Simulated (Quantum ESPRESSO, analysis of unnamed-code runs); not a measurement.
Records of electronic-structure calculations.

## A hop of O in Li2O (Fm-3m), charge +2 (Quantum ESPRESSO)

The cell holds 80 atoms: 54 Li and 26 O. Cell: a = 9.719 Å, b = 9.719 Å, c = 9.719 Å, α = 60.0°, β = 60.0°, γ = 60.0°. It derives from Li2O (space group Fm-3m). Nearest the centre at fractional (0.500, 0.333, 0.667): Li31 at 1.36 Å, Li44 at 1.36 Å, O45 at 1.61 Å, Li34 at 2.62 Å, Li62 at 2.62 Å, Li68 at 2.62 Å, Li40 at 2.62 Å, O63 at 2.79 Å. The cell carries charge +2.

* method: Quantum ESPRESSO plane-wave DFT, PBEsol, GBRV 1.5 PBEsol potentials; relaxation of all atoms of a defect supercell at fixed charge in a uniform background (and 1 further level or step)
* program: Quantum ESPRESSO 7.5
* settings of one run: cutoff 544.228 eV, 162 bands, potential files O: o_pbesol_v1.2.uspp.F.UPF, Li: li_pbesol_v1.4.uspp.F.UPF, valence O: 6.0, Li: 3.0 e, potential kinds O: us, Li: us, k points zone centre
* cost: 5 runs, 68 min in all on 4 MPI ranks of Intel Xeon Platinum 8259CL at 2.50GHz (Skylake/Cascade Lake), shared host (the runs of this entry)
* notes: The cell carries charge +2 in a uniform background. Limits: sampling at the zone centre alone can move energies of charged and open-shell states by tenths of an eV or more in cells of this size.
* barrier forward: 2.10 eV
* barrier backward: 2.09 eV
* end less start: 0.00 eV
* hop length: 3.23 Å
* band iterations, as the log counts them: 12

The top of the band lies 2.10 eV above the start and 2.09 eV above the end, which are alike in energy and neighbours. With an assumed prefactor of 1e13 per second it gives one hop a second along this one path at about 810 K; whether such hops link up through the crystal wasn't checked.

[Hosts, paths, dates, database ids (printed as entryN), source tags and the programs' standing remarks are cut or masked in the printed files.]
